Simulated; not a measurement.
# ZrO2 (P2_1/c): F_i (void), q = 0, part 2 of 3

One charge state (0) of a interstitial in ZrO2 (P2_1/c), run in a cell of 96 host atoms with 1 F put in.

Plane-wave PAW DFT, r2SCAN; relaxation and single points of a defect supercell.

So far: Starting point; Geometry, r2SCAN.

### 2. Geometry, r2SCAN (continued)

Level of this step: plane-wave PAW DFT, r2SCAN; relaxation of all atoms of a defect supercell; PAW set soft_1.

Relaxation path:

```csv
step,energy less that of the first step (eV),largest force component (eV/Å)
1,0.0000,3.1217
2,-2.8987,1.2060
3,-3.6254,0.5069
4,-3.8370,0.3465
5,-3.9006,0.9212
6,-3.9944,0.3272
7,-4.0220,0.1482
8,-4.0370,0.1310
9,-4.0473,0.0645
10,-4.0527,0.0572
11,-4.0549,0.0431
12,-4.0556,0.0853
13,-4.0569,0.0318
14,-4.0574,0.0136
15,-4.0576,0.0088
```

The atoms that moved most (Å, from the sites as typed, ahead of the random displacement, the mean shift of all atoms taken out):

```csv
atom,dx,dy,dz,length
F97,-0.553,-0.388,0.077,0.680
O59,-0.222,-0.475,0.320,0.614
O60,0.122,-0.243,-0.286,0.395
O29,-0.078,0.218,0.169,0.287
O71,0.057,0.059,-0.144,0.165
O42,-0.030,-0.018,0.097,0.103
Zr28,-0.088,-0.043,0.017,0.099
Zr3,0.084,-0.032,0.030,0.095
```

The largest force component ends at 0.0088 eV/Å, within the tolerance of 0.02 eV/Å. The energy fell by 4.06 eV, counted from the randomly displaced start.

Neighbours of F97 at the end:

```csv
atom,distance (Å)
O59,2.092
Zr49,2.119
O60,2.319
O29,2.430
Zr28,2.461
Zr50,2.541
O30,2.560
O8,2.647
```

### 3. Single point

Defect states can disperse in a cell of this size, so the energy is taken again at a 2×2×2 shifted mesh, on the relaxed structure. This run also reports how far each state near the gap is spread, and the spin density at the nuclei.

The sampling is now a 2×2×2 shifted mesh.

q0_M1.point/input.yaml

```yaml
crystal:
  checkpoint: "../q0_M1.relax.run"
  host: checkpoint
basis:
  ecutwfc: 500
  xc_grid: 2
hamiltonian:
  xc: r2scan
  pseudopotentials: { kind: paw, paw: { folder: soft_1 } }
kpoints:
  mp_grid: { grid: [2, 2, 2], shift: [0.5, 0.5, 0.5] }
magnetization:
  spin_polarized: true
  initial_magnetization: 1
  spin_locking: { lock_magnetization: hard }
scf:
  occupations: { method: fermi_dirac, width: 0.01 }
  max_iter: 60
output:
  forces: true
  eigenvalues: true
  charged_corrections:
    epsilon: [[5.41, 0.0, 0.17], [0.0, 5.46, 0.0], [0.17, 0.0, 5.06]]
    static_epsilon: [[24.57, 0.0, 1.56], [0.0, 22.75, 0.0], [1.56, 0.0, 17.9]]
    defect_position: [0.042245, 0.490765, 0.254874]
  eigenstates: { localisation: true }
  populations: true
  efg: {}
  band_densities: [{ bands: [v1, v1] }, { bands: [c1, c1] }]
  write_density: true
  write_potential: true
  volumetric_format: npy
  elf: true
checkpoint:
  read: "../q0_M1.relax.run"
  write: "../q0_M1.point.run"
  compress: false
  write_wavefunctions: false
  write_every: 100000
```

On the command line:

```bash
$ dft run input.yaml --threads 4 --pin off --max-ram 15073MiB --backend cpu --events-out ev --progress --plain --runs-dir out
```

Numbers of over 12 decimals in the logs are rounded to 6 here.

Output:

```text
[...]
crystal.checkpoint: the structure is that of <dir>, a `relax` run, at its step 15: its result, under r2scan at a charge of 0 e; 97 atoms read, 0 with a starting moment; crystal.structure_sha256 for this input is
Zr: output.efg is read without spin–orbit coupling, which moves field gradients at and beside such atoms by some per cent and up to a factor of two; PAW files take it under magnetization.noncollinear and magnetization.spin_orbit
[...]
Crystal: 97 atoms, lattice volume = 1132.759 Å³
Basis set: ecut = 500 eV, 28759 PW (Γ), exchange–correlation on 160×160×160 points (8 copies of the dense FFT grid, shifted against one another)
Bands: 485, of which v1, the nominal top of the filled ones, is band 388 counted from 1 (387 counted from 0)
Symmetry: 1 space group operations
[...]
k-points: 4 of 8 (time reversal used)
[...]
Stability of the state it starts from, as read at its close in the collinear treatment: not read, because the mixer in use, unlike msr1, does not test its closes by its own steps (another_mixer); its run was given moments
Starting moments: Σ|m| = 1 μB on 97 of 97 sites; this step starts from the density that it was given
[...]
SCF iter   5: F=-171631.094326 eV  HF=-171631.094326 eV  |F-HF|=8.32e-9  |Δ(HF+E_count)|=   1.11e-7  Δρ=1.61e-6 (↑1.31e-6 ↓1.61e-6)  dr2=5.47e-8  dr2_τ=8.73e-10  dr2_m=1.81e-9  M=1.000 μB ∫|m|=1.179 μB  ethr=1.29e-11  ⟨swp⟩=9.8  Hψ=23376  notcnv=0
SCF 1 converged in 5 iterations: F = -171631.094326 eV  dr2 = 5.47e-8
[...]
this state was not tested for a lower state beside it, because the mixer in use, unlike msr1, does not test its closes by its own steps (another_mixer; see scf.mixing.algorithm and scf.lower_state_search)
SCF converged after 5 iterations
Magnetization: 1.0000 μB (388.0000 up, 387.0000 down)
Absolute magnetization: 1.1805 μB (∫|ρ↑−ρ↓|, with the PAW one-centre terms)
[...]
Per-site moments (μB) at R_I (Å): [(-2.7905931047226046e-5, 0.849765), (-5.2198371738353916e-5, 0.844064), (-0.00950506, 0.854064), [... 94 left out ...]
Free energy (F): -171631.094326 eV
[...]
Internal energy: -171631.094326 eV  (E = F + TS)
E sigma→0 (E₀):  -171631.094326 eV
Fermi energy:    10.722832 (↑ 12.206557, ↓ 10.722192) eV
[...]
--- Forces (eV/Å), atoms counted from 1 ---
  atom   1  Zr     0.00297939    -0.00723934    -0.00346410
  atom   2  Zr     0.00097237     0.00821959     0.00524940
  [... 5 atoms left out ...]
  atom   8  O     -0.00394134    -0.00631004     0.00653495
  [... 18 atoms left out ...]
  atom  27  Zr    -0.00112671    -0.00401807    -0.00458172
  atom  28  Zr     0.00134679    -0.00353216     0.00133956
  atom  29  O     -0.00436991     0.00438612     0.00140623
  atom  30  O      0.00324692     0.00682074    -0.00166103
  [... 2 atoms left out ...]
  atom  33  O     -0.00009316     0.00585955    -0.00430621
  [... 15 atoms left out ...]
  atom  49  Zr     0.00300802     0.00222877     0.00839163
  [... 9 atoms left out ...]
  atom  59  O      0.00430118    -0.00088432     0.00044014
  atom  60  O      0.00322977    -0.00653062    -0.00511695
  [... 36 atoms left out ...]
  atom  97  F     -0.00167753     0.00342187    -0.00425474
  max |Σ_I F_I| component: 3.46e-3 eV/Å
--- PAW observables at the nuclei: V_zz in 10²¹ V/m², potentials from the cell's mean, atoms counted from 1 ---
  [... 14 lines on atoms farther from the defect left out ...]
  atom   8  O  V_zz =    +1.360846   η = 0.4607   by run symmetry: allowed
            electrostatic potential = -627.475134 V   contact ρ = 2155.096664 e/Å³   contact ρ_s (e/Å³): all electrons -0.006729, valence -0.007047
  [... 36 lines on atoms farther from the defect left out ...]
  atom  27  Zr V_zz =    +2.498924   η = 0.3848   by run symmetry: allowed
[...]
atom  28  Zr V_zz =    +8.285055   η = 0.3895   by run symmetry: allowed
[...]
atom  29  O  V_zz =    -1.910757   η = 0.6899   by run symmetry: allowed
[...]
atom  30  O  V_zz =    +1.309896   η = 0.7168   by run symmetry: allowed
[...]
atom  33  O  V_zz =    +1.712029   η = 0.6338   by run symmetry: allowed
[...]
atom  49  Zr V_zz =    +7.126315   η = 0.5590   by run symmetry: allowed
[...]
atom  59  O  V_zz =   +17.652670   η = 0.1755   by run symmetry: allowed
[...]
atom  60  O  V_zz =    -2.687861   η = 0.7706   by run symmetry: allowed
[...]
atom  97  F  V_zz =    +6.382425   η = 0.9434   by run symmetry: allowed
[...]
--- Band table (eV; the first three rows and the last of 8) ---
[...]
[... further k-points left out ...]
--- Löwdin populations: 97 sites ---
  site symbol       q [e]    m [muB]
     0     Zr     10.4480    -0.0001
     1     Zr     10.4495    -0.0003
  [... 5 atoms left out ...]
     7      O      6.7482    -0.0003
  [... 18 atoms left out ...]
    26     Zr     10.4447    -0.0006
    27     Zr     10.4253    -0.0020
    28      O      6.6877     0.0002
    29      O      6.6959     0.0165
  [... 2 atoms left out ...]
    32      O      6.7537     0.0000
  [... 15 atoms left out ...]
    48     Zr     10.4259    -0.0110
  [... 9 atoms left out ...]
    58      O      6.4772     0.7612
    59      O      6.6793     0.0019
  [... 36 atoms left out ...]
    96      F      7.4457     0.1310
  spilling = 0.004132 (of n_electrons = 775.000000)
--- Band densities, each state counted as filled ---
  window                                       electrons  max residual (eV)  cut levels
  bands: [v1, v1]                    1.000000 + 1.000000             7.4e-5           0
  bands: [c1, c1]                    1.000000 + 1.000000             6.3e-5           0
```

Elapsed: 7.8 min, on 4 threads of Intel Xeon Platinum 8259CL at 2.50GHz (Skylake/Cascade Lake), shared host; peak memory 12 GiB; 30 min of CPU time.

In the SCF lines HF is the Harris–Foulkes energy and dr2 the Hartree energy of the density residual, in eV; the loop may stop once dr2 is under the threshold and the program's other checks hold. Hψ counts applications of the Hamiltonian.

Under r2SCAN at a 2×2×2 shifted mesh the largest force component on this structure is 0.01 eV/Å.

From eigenstates.tsv, first k-point; energies on the run's zero. The participation number counts the atoms that a state is spread over, of 97; bands count from 0.

```csv
spin,band,energy (eV),occupation,participation,largest share on,share
down,381,9.715,1.00,43.2,O29,0.06
down,382,9.758,1.00,63.6,O96,0.03
down,383,9.774,1.00,38.9,O66,0.05
down,384,9.889,1.00,20.3,O60,0.13
down,385,9.997,1.00,22.7,O12,0.06
down,386,10.055,1.00,18.4,O71,0.11
down,387,11.393,0.00,2.4,O59,0.62
down,388,14.404,0.00,61.1,Zr88,0.03
down,389,14.497,0.00,62.4,Zr26,0.03
down,390,14.553,0.00,58.2,Zr49,0.05
down,391,14.673,0.00,56.5,Zr3,0.04
up,382,9.696,1.00,45.5,O5,0.05
up,383,9.752,1.00,61.8,O83,0.03
up,384,9.775,1.00,41.5,O60,0.06
up,385,9.855,1.00,20.1,O60,0.13
up,386,9.995,1.00,26.0,O12,0.06
up,387,10.034,1.00,21.2,O71,0.10
up,388,14.403,0.00,61.0,Zr88,0.03
up,389,14.496,0.00,62.6,Zr50,0.03
up,390,14.547,0.00,56.2,Zr49,0.05
up,391,14.671,0.00,55.3,Zr3,0.05
up,392,14.719,0.00,47.7,Zr14,0.06
```

Under r2SCAN at the first k-point of a 2×2×2 shifted mesh, the highest filled state is spin down, spread over 18 of 97 atoms, and the lowest empty one, 1.34 eV above it, is spin down, spread over 2 of 97 atoms.

Valence electrons by atom (Löwdin), nearest atoms first, with the excess over far atoms of the same element, which can also hold differences between inequivalent host sites (the log counts sites from 0):

```csv
atom,distance from the centre (Å),electrons,excess
F97,0.68,7.446,-
Zr28,1.97,10.425,-0.021
O30,2.10,6.696,-0.029
O8,2.30,6.748,0.023
O29,2.30,6.688,-0.038
O60,2.40,6.679,-0.046
Zr49,2.57,10.426,-0.020
O59,2.64,6.477,-0.248
```

The largest moments in the atoms' spheres: O59 0.67, F97 0.14, O5 0.12, O30 0.02, O57 0.01, Zr3 -0.01 μB.

Contact couplings A = (2/3) μ0 ge μB gN μN ρs / (2S h), for each element's most abundant magnetic isotope:

```csv
atom,isotope,distance from the centre (Å),contact spin density (e/Å³),A (MHz)
F97,19F,0.68,0.480,299.1
O59,17O,2.64,0.796,-71.5
O5,17O,4.65,0.263,-23.7
Zr3,91Zr,3.10,-0.132,8.2
Zr50,91Zr,3.07,-0.0942,5.8
O57,17O,4.78,0.0382,-3.4
O30,17O,2.10,0.0305,-2.7
Zr49,91Zr,2.57,-0.0301,1.9
Zr73,91Zr,5.70,-0.0284,1.8
Zr28,91Zr,1.97,-0.0203,1.3
```

Spin density in the ac plane at fractional y = 0.491, through the centre, with atoms of Zr and F within 0.45 Å of it.

Ten even steps from '_' (0.00 e/Å³) to '@' (0.17 e/Å³), each cell a mean:
```
__________________________________________________________
__________________________________________________________
__________________________________________________________
__________________________________________________________
__________________________________________________________
__________________________________________________________
__________________________________________________________
__________________________________________________________
__________________________________________________________
__________________________________________________________
__________________________________________________________
__________________________________________________________
__________________________________________________________
__________________________________________________________
__________________________________________________________
__________________________________________________________
__________________________________________________________
@@..____________________________________________________%%
++..__________________________________________________..++
__________________________________________________________
__________________________________________________________
__________________________________________________________
__________________________________________________________
__________________________________________________________
```
Columns run along a (10.3 Å), rows up along c (10.7 Å). Atoms in or near the plane, at fractional coordinates: Zr at (0.36, 0.39), Zr at (0.36, 0.90), Zr at (0.13, 0.11), Zr at (0.14, 0.61), Zr at (0.86, 0.40), Zr at (0.86, 0.89), Zr at (0.64, 0.10), Zr at (0.64, 0.60), F at (0.99, 0.26).

(Continued in part 3 of 3.)

[Logs are printed without paths, hosts, clocks, repeated set-up lines and the standing remarks that a program may print on its own settings, such as how far it seeks lower states.]

[Hosts, paths, dates, database ids (printed as entryN), source tags and the programs' standing remarks are cut or masked in the printed files.]

[A defect's name tells the site on which it was built; relaxed atoms can leave that site.]

[For some hosts the program warned that the k-mesh of the response run may be too coarse for force constants and the static dielectric constant; such warnings are not shown here.]
